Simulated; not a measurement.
## Preparing GaN (P6_3mc) as a host crystal

Aim: the runs on the perfect crystal GaN (P6_3mc) that a defect calculation needs first.

Main program and level: unnamed code; plane-wave PAW DFT, r2SCAN; single point of the host's primitive cell on a dense mesh; PAW set soft_1, in the first sound run; inputs show where later runs differ.

**1. The structure**

The structure is hexagonal, space group P6_3mc (No. 186). Conventional cell: a = 3.136 Å, b = 3.136 Å, c = 5.106 Å, α = 90.00°, β = 90.00°, γ = 120.00°. Nearest to Ga lie 4 N at 1.92 Å. N has 4 Ga at 1.92 Å nearest. Farther neighbours and most contacts between anions are not listed.

**2. Primitive cell on a dense mesh**

A dense mesh gives the host's converged energy, against which the supercell's sampling is tested.

Contents of dense/input.yaml:

```yaml
crystal:
  lattice:
    - [3.1355234566, 0.0, 0.0]
    - [-1.5677617283, 2.7154429676, 0.0]
    - [0.0, 0.0, 5.1060741404]
  atoms:
    - { symbol: Ga, position: [0.6666666667, 0.3333333333, 0.4991062361] }
    - { symbol: Ga, position: [0.3333333333, 0.6666666667, 0.9991062361] }
    - { symbol: "N", position: [0.6666666667, 0.3333333333, 0.8758937639] }
    - { symbol: "N", position: [0.3333333333, 0.6666666667, 0.3758937639] }
basis:
  ecutwfc: 500
  xc_grid: 2
hamiltonian:
  xc: r2scan
  pseudopotentials: { kind: paw, paw: { folder: soft_1 } }
kpoints:
  mp_grid: { grid: [10, 10, 6] }
scf:
  occupations: { method: fermi_dirac, width: 0.01 }
  max_iter: 80
```

Command:

```bash
dft run input.yaml --threads 8 --pin off --max-ram 15073MiB --backend cpu --events-out ev --progress --plain --runs-dir out
```

Numbers of over 12 decimals in the logs are rounded to 6 here.

Log:

```text
Engine: dft, aarch64-unknown-linux-gnu
Pseudopotentials: kind: paw
Pseudopotential: Ga, paw, valence charge 13, recommended cutoff 500 eV (meta_gga), soft_1/Ga.paw
Pseudopotential: N, paw, valence charge 5, recommended cutoff 500 eV (meta_gga), soft_1/N.paw
Functional definition: r2SCAN
  parameter k0 = 0.174
  parameter k1 = 0.065
  parameter a1 = 4.9479
  exchange = r2scan_x(k0 = k0, k1 = k1, a1 = a1)
  correlation = r2scan_c
Crystal: 4 atoms, lattice volume = 43.475 Å³
Basis set: ecut = 500 eV, 1099 PW (Γ), exchange–correlation on 48×48×80 points (8 copies of the dense FFT grid, shifted against one another)
Bands: 22, of which v1, the nominal top of the filled ones, is band 18 counted from 1 (17 counted from 0)
Symmetry: 12 space group operations
Space group: P63mc (ITA 186), of the structure as read, at distance tolerance 3.5e-5 Å
k-points: 56 of 600 (time reversal used)
Non-local potential: Ga, projectors of the file, l = 0: 2, l = 1: 2, l = 2: 3, l = 3: 1
Non-local potential: N, projectors of the file, l = 0: 2, l = 1: 2, l = 2: 1
PAW form: soft (Blöchl's): semilocal exchange-correlation on the pseudo side does not see the compensation charge
PAW frozen core: Ga, regenerated for the run's functional (the file was generated under x = pbe(κ = 0.804, μ = 0.219515), c = pbe(β = 0.066725))
PAW frozen core: N, regenerated for the run's functional (the file was generated under x = pbe(κ = 0.804, μ = 0.219515), c = pbe(β = 0.066725))
PAW one-centre angular grid: Ga, 590 points (default); XC on 160 Gauss nodes
PAW one-centre angular grid: N, 302 points (default); XC on 160 Gauss nodes
Initial density: superposition of atomic densities (chi_scale 0.1, normalization cell, long waves kept (reshape's long-wave potential 0.00 eV rms))
Initial wavefunctions: pseudopotential atomic-orbital guess
Functional: x = r2scan, c = r2scan; τ floored in thin density (d = 2e-4 eV/Å³)
SCF iter   1: F=—  HF=-8353.759102 eV  |F-HF|=—  |Δ(HF+E_count)|=         —  Δρ=1.22e-1  dr2=5.30e0  dr2_τ=6.53e-1  ethr=3.10e-3  ⟨swp⟩=4.6  Hψ=4936  notcnv=0
preconditioner: auto → Resta (q_TF=auto, 2.644 Å⁻¹)  ε∞=4.4  [insulator: Δε(μ)=3.253 eV  Ē_g=18.213 eV  σ=0.010 eV  W_gap=1.00  n_scr=22 (ndim 8)  ℏωp=33.8 eV  f_vac=0.000  D(μ)=0.00/eV (n_scr^D=0)  ε∞_Penn≈4.4]
SCF iter   2: F=—  HF=-8352.635584 eV  |F-HF|=—  |Δ(HF+E_count)|=    1.12e0  Δρ=5.35e-2  dr2=7.19e-1  dr2_τ=7.68e-2  ethr=3.10e-3  ⟨swp⟩=2.4  Hψ=2937  notcnv=0
SCF iter   3: F=—  HF=-8352.723739 eV  |F-HF|=—  |Δ(HF+E_count)|=   8.82e-2  Δρ=1.86e-2  dr2=1.12e-1  dr2_τ=7.24e-3  ethr=2.00e-3  ⟨swp⟩=2.0  Hψ=1464  notcnv=0
SCF iter   4: F=—  HF=-8352.719517 eV  |F-HF|=—  |Δ(HF+E_count)|=   4.22e-3  Δρ=3.54e-3  dr2=3.72e-3  dr2_τ=2.26e-4  ethr=3.11e-4  ⟨swp⟩=2.9  Hψ=2384  notcnv=0
SCF iter   5: F=—  HF=-8352.722526 eV  |F-HF|=—  |Δ(HF+E_count)|=   3.01e-3  Δρ=2.20e-3  dr2=1.32e-3  dr2_τ=5.16e-5  ethr=1.03e-5  ⟨swp⟩=2.3  Hψ=2466  notcnv=0
SCF iter   6: F=—  HF=-8352.721238 eV  |F-HF|=—  |Δ(HF+E_count)|=   1.29e-3  Δρ=4.25e-4  dr2=8.76e-5  dr2_τ=3.97e-6  ethr=3.67e-6  ⟨swp⟩=2.0  Hψ=2448  notcnv=0
SCF iter   7: F=—  HF=-8352.721251 eV  |F-HF|=—  |Δ(HF+E_count)|=   1.32e-5  Δρ=1.52e-4  dr2=1.05e-5  dr2_τ=5.75e-7  ethr=2.43e-7  ⟨swp⟩=2.1  Hψ=2317  notcnv=0
SCF iter   8: F=—  HF=-8352.721251 eV  |F-HF|=—  |Δ(HF+E_count)|=   1.16e-7  Δρ=2.52e-5  dr2=2.72e-7  dr2_τ=3.92e-9  ethr=2.93e-8  ⟨swp⟩=2.0  Hψ=1818  notcnv=0
SCF iter   9: F=-8352.721251 eV  HF=-8352.721251 eV  |F-HF|=9.30e-10  |Δ(HF+E_count)|=   4.98e-8  Δρ=5.63e-6  dr2=1.25e-8  dr2_τ=2.43e-10  ethr=2.78e-10  ⟨swp⟩=2.2  Hψ=2492  notcnv=0
SCF 1 converged in 9 iterations: F = -8352.721251 eV  dr2 = 1.25e-8
  greatest PAW one-centre occupation: 0.994 electrons in one spin orbital (limit 2), on the Ga atom at site 1 (counted from 0), in its partial waves of l = 2
SCF converged after 9 iterations
Free energy (F): -8352.721251 eV
Harris-Foulkes:  -8352.721251 eV  (|F-HF|=9.30e-10)
Internal energy: -8352.721251 eV  (E = F + TS)
E sigma→0 (E₀):  -8352.721251 eV
Fermi energy:    11.514899 eV
--- Per-component energies (eV) ---
  E_band       = -7.439122
  E_kinetic    = 485.160975
  E_local      = -2760.492618  (includes V_loc(G=0)·N_el)
  E_nonlocal   = -105.683701
  E_hartree    = 1772.674451
  E_xc         = -233.154766
  E_vxc        = -282.027880  (∫ρ·V_xc dr)
  E_paw        = -4283.456645  (= ΣΔE_a)
  E_vpaw       = -905.068258  (= ΣTr[D̂ρ^β])
  E_aug_tail   = 0.000051  (compensation charges beyond the density's cutoff)
  E_vtau       = 15.320829  (kinetic-family band-sum trace: ∫τ·v_τ [+ j·A + Jᵃ·Aᵃ] dr)
  E_ewald      = -3226.403739
  E_core_change = -1.365260  (= ΣΔE_core)
  E_smearing   = -0.000000  (= −TS)
  E_closure    = -0.000000  (closes the sum)
  Σ components = -8352.721251   (vs F -8352.721251, Δ=0.00e0)
```

It took 1.3 s on 8 threads of Arm Neoverse V2, shared host; peak memory 0.44 GiB; 8.5 s of CPU time.

The column dr2 measures how far the density is from self-consistency, as an energy; F and HF (Harris–Foulkes) agree once it is small.

**3. Self-consistent run**

This step: plane-wave PAW DFT, r2SCAN; single point of the defect-free supercell, a test of its k-points; PAW set soft_1.

System of this step: GaN (P6_3mc). The cell holds 72 atoms: 36 Ga and 36 N. Cell: a = 9.407 Å, b = 9.407 Å, c = 10.212 Å, α = 90.0°, β = 90.0°, γ = 120.0°.

Contents of pristine.sampling/input.yaml:

```yaml
crystal:
  lattice:
    - [9.4065703697, 0.0, 0.0]
    - [-4.7032851849, 8.1463289027, 0.0]
    - [0.0, 0.0, 10.2121482808]
  atoms:
    - { symbol: Ga, position: [0.2222222222, 0.1111111111, 0.249553118] }
    - { symbol: Ga, position: [0.1111111111, 0.2222222222, 0.499553118] }
    - { symbol: "N", position: [0.2222222222, 0.1111111111, 0.437946882] }
    - { symbol: "N", position: [0.1111111111, 0.2222222222, 0.187946882] }
    - { symbol: Ga, position: [0.2222222222, 0.1111111111, 0.749553118] }
    - { symbol: Ga, position: [0.1111111111, 0.2222222222, 0.999553118] }
    - { symbol: "N", position: [0.2222222222, 0.1111111111, 0.937946882] }
    - { symbol: "N", position: [0.1111111111, 0.2222222222, 0.687946882] }
    - { symbol: Ga, position: [0.2222222222, 0.4444444444, 0.249553118] }
    - { symbol: Ga, position: [0.1111111111, 0.5555555556, 0.499553118] }
    - { symbol: "N", position: [0.2222222222, 0.4444444444, 0.437946882] }
    - { symbol: "N", position: [0.1111111111, 0.5555555556, 0.187946882] }
    - { symbol: Ga, position: [0.2222222222, 0.4444444444, 0.749553118] }
    - { symbol: Ga, position: [0.1111111111, 0.5555555556, 0.999553118] }
    - { symbol: "N", position: [0.2222222222, 0.4444444444, 0.937946882] }
    - { symbol: "N", position: [0.1111111111, 0.5555555556, 0.687946882] }
    - { symbol: Ga, position: [0.2222222222, 0.7777777778, 0.249553118] }
    - { symbol: Ga, position: [0.1111111111, 0.8888888889, 0.499553118] }
    - { symbol: "N", position: [0.2222222222, 0.7777777778, 0.437946882] }
    - { symbol: "N", position: [0.1111111111, 0.8888888889, 0.187946882] }
    - { symbol: Ga, position: [0.2222222222, 0.7777777778, 0.749553118] }
    - { symbol: Ga, position: [0.1111111111, 0.8888888889, 0.999553118] }
    - { symbol: "N", position: [0.2222222222, 0.7777777778, 0.937946882] }
    - { symbol: "N", position: [0.1111111111, 0.8888888889, 0.687946882] }
    - { symbol: Ga, position: [0.5555555556, 0.1111111111, 0.249553118] }
    - { symbol: Ga, position: [0.4444444444, 0.2222222222, 0.499553118] }
    - { symbol: "N", position: [0.5555555556, 0.1111111111, 0.437946882] }
    - { symbol: "N", position: [0.4444444444, 0.2222222222, 0.187946882] }
    - { symbol: Ga, position: [0.5555555556, 0.1111111111, 0.749553118] }
    - { symbol: Ga, position: [0.4444444444, 0.2222222222, 0.999553118] }
    - { symbol: "N", position: [0.5555555556, 0.1111111111, 0.937946882] }
    - { symbol: "N", position: [0.4444444444, 0.2222222222, 0.687946882] }
    - { symbol: Ga, position: [0.5555555556, 0.4444444444, 0.249553118] }
    - { symbol: Ga, position: [0.4444444444, 0.5555555556, 0.499553118] }
    - { symbol: "N", position: [0.5555555556, 0.4444444444, 0.437946882] }
    - { symbol: "N", position: [0.4444444444, 0.5555555556, 0.187946882] }
    - { symbol: Ga, position: [0.5555555556, 0.4444444444, 0.749553118] }
    - { symbol: Ga, position: [0.4444444444, 0.5555555556, 0.999553118] }
    - { symbol: "N", position: [0.5555555556, 0.4444444444, 0.937946882] }
    - { symbol: "N", position: [0.4444444444, 0.5555555556, 0.687946882] }
    - { symbol: Ga, position: [0.5555555556, 0.7777777778, 0.249553118] }
    - { symbol: Ga, position: [0.4444444444, 0.8888888889, 0.499553118] }
    - { symbol: "N", position: [0.5555555556, 0.7777777778, 0.437946882] }
    - { symbol: "N", position: [0.4444444444, 0.8888888889, 0.187946882] }
    - { symbol: Ga, position: [0.5555555556, 0.7777777778, 0.749553118] }
    - { symbol: Ga, position: [0.4444444444, 0.8888888889, 0.999553118] }
    - { symbol: "N", position: [0.5555555556, 0.7777777778, 0.937946882] }
    - { symbol: "N", position: [0.4444444444, 0.8888888889, 0.687946882] }
    - { symbol: Ga, position: [0.8888888889, 0.1111111111, 0.249553118] }
    - { symbol: Ga, position: [0.7777777778, 0.2222222222, 0.499553118] }
    - { symbol: "N", position: [0.8888888889, 0.1111111111, 0.437946882] }
    - { symbol: "N", position: [0.7777777778, 0.2222222222, 0.187946882] }
    - { symbol: Ga, position: [0.8888888889, 0.1111111111, 0.749553118] }
    - { symbol: Ga, position: [0.7777777778, 0.2222222222, 0.999553118] }
    - { symbol: "N", position: [0.8888888889, 0.1111111111, 0.937946882] }
    - { symbol: "N", position: [0.7777777778, 0.2222222222, 0.687946882] }
    - { symbol: Ga, position: [0.8888888889, 0.4444444444, 0.249553118] }
    - { symbol: Ga, position: [0.7777777778, 0.5555555556, 0.499553118] }
    - { symbol: "N", position: [0.8888888889, 0.4444444444, 0.437946882] }
    - { symbol: "N", position: [0.7777777778, 0.5555555556, 0.187946882] }
    - { symbol: Ga, position: [0.8888888889, 0.4444444444, 0.749553118] }
    - { symbol: Ga, position: [0.7777777778, 0.5555555556, 0.999553118] }
    - { symbol: "N", position: [0.8888888889, 0.4444444444, 0.937946882] }
    - { symbol: "N", position: [0.7777777778, 0.5555555556, 0.687946882] }
    - { symbol: Ga, position: [0.8888888889, 0.7777777778, 0.249553118] }
    - { symbol: Ga, position: [0.7777777778, 0.8888888889, 0.499553118] }
    - { symbol: "N", position: [0.8888888889, 0.7777777778, 0.437946882] }
    - { symbol: "N", position: [0.7777777778, 0.8888888889, 0.187946882] }
    - { symbol: Ga, position: [0.8888888889, 0.7777777778, 0.749553118] }
    - { symbol: Ga, position: [0.7777777778, 0.8888888889, 0.999553118] }
    - { symbol: "N", position: [0.8888888889, 0.7777777778, 0.937946882] }
    - { symbol: "N", position: [0.7777777778, 0.8888888889, 0.687946882] }
basis:
  ecutwfc: 500
  xc_grid: 2
hamiltonian:
  xc: r2scan
  pseudopotentials: { kind: paw, paw: { folder: soft_1 } }
kpoints:
  mp_grid: { grid: [1, 1, 1], shift: [0.25, 0.25, 0.25] }
scf:
  occupations: { method: fermi_dirac, width: 0.01 }
  max_iter: 80
```

Log:

```text
[...]
Crystal: 72 atoms, lattice volume = 782.547 Å³
Basis set: ecut = 500 eV, 19861 PW (Γ), exchange–correlation on 144×144×150 points (8 copies of the dense FFT grid, shifted against one another)
Bands: 396, of which v1, the nominal top of the filled ones, is band 324 counted from 1 (323 counted from 0)
Symmetry: 36 space group operations
k-points: 1
[...]
SCF iter   1: F=—  HF=-150368.813214 eV  |F-HF|=—  |Δ(HF+E_count)|=         —  Δρ=1.21e-1  dr2=9.34e1  dr2_τ=1.15e1  ethr=3.10e-3  ⟨swp⟩=6.0  Hψ=1366  notcnv=0
[...]
SCF iter   3: F=—  HF=-150350.686231 eV  |F-HF|=—  |Δ(HF+E_count)|=    1.55e0  Δρ=1.84e-2  dr2=1.94e0  dr2_τ=1.24e-1  ethr=1.97e-3  ⟨swp⟩=2.0  Hψ=336  notcnv=0  defer=45
automatic band count: iteration 3 solves 375 bands in place of 396: the levels show a gap, and the empty bands left out lie too high to hold charge; the band table lists the bands solved (type scf.n_extra_bands for more)
SCF iter   4: F=—  HF=-150350.612623 eV  |F-HF|=—  |Δ(HF+E_count)|=   7.36e-2  Δρ=3.40e-3  dr2=6.09e-2  dr2_τ=3.22e-3  ethr=3.00e-4  ⟨swp⟩=3.0  Hψ=660  notcnv=0  defer=45
[...]
SCF iter   9: F=-150350.645435 eV  HF=-150350.645435 eV  |F-HF|=3.34e-8  |Δ(HF+E_count)|=   1.32e-6  Δρ=4.63e-6  dr2=1.46e-7  dr2_τ=3.04e-9  ethr=1.21e-10  ⟨swp⟩=3.0  Hψ=789  notcnv=0
SCF 1 converged in 9 iterations: F = -150350.645435 eV  dr2 = 1.46e-7
[...]
SCF converged after 9 iterations
Free energy (F): -150350.645435 eV
[...]
Internal energy: -150350.645435 eV  (E = F + TS)
E sigma→0 (E₀):  -150350.645435 eV
Fermi energy:    12.064769 eV
[...]
```

Run time: 11 s. Hardware: 8 threads; peak memory 2.4 GiB; 80 s of CPU time.

Numbers from this step:

```yaml
energy_over_dense_mesh: -0.02310 eV/atom
```

(Part 1 of 3 ends here.)

[Logs are printed without paths, hosts, clocks, repeated set-up lines and the standing remarks that a program may print on its own settings, such as how far it seeks lower states.]

[Hosts, paths, dates, database ids (printed as entryN), source tags and the programs' standing remarks are cut or masked in the printed files.]

[Runs of the host that timed out are not shown.]

[For some hosts the program warned that the k-mesh of the response run may be too coarse for force constants and the static dielectric constant; such warnings are not always shown.]

[The program warned that the k-mesh of a response run behind this text may be too coarse: force constants, and the static dielectric constant and all else formed from them, are not shown converged.]
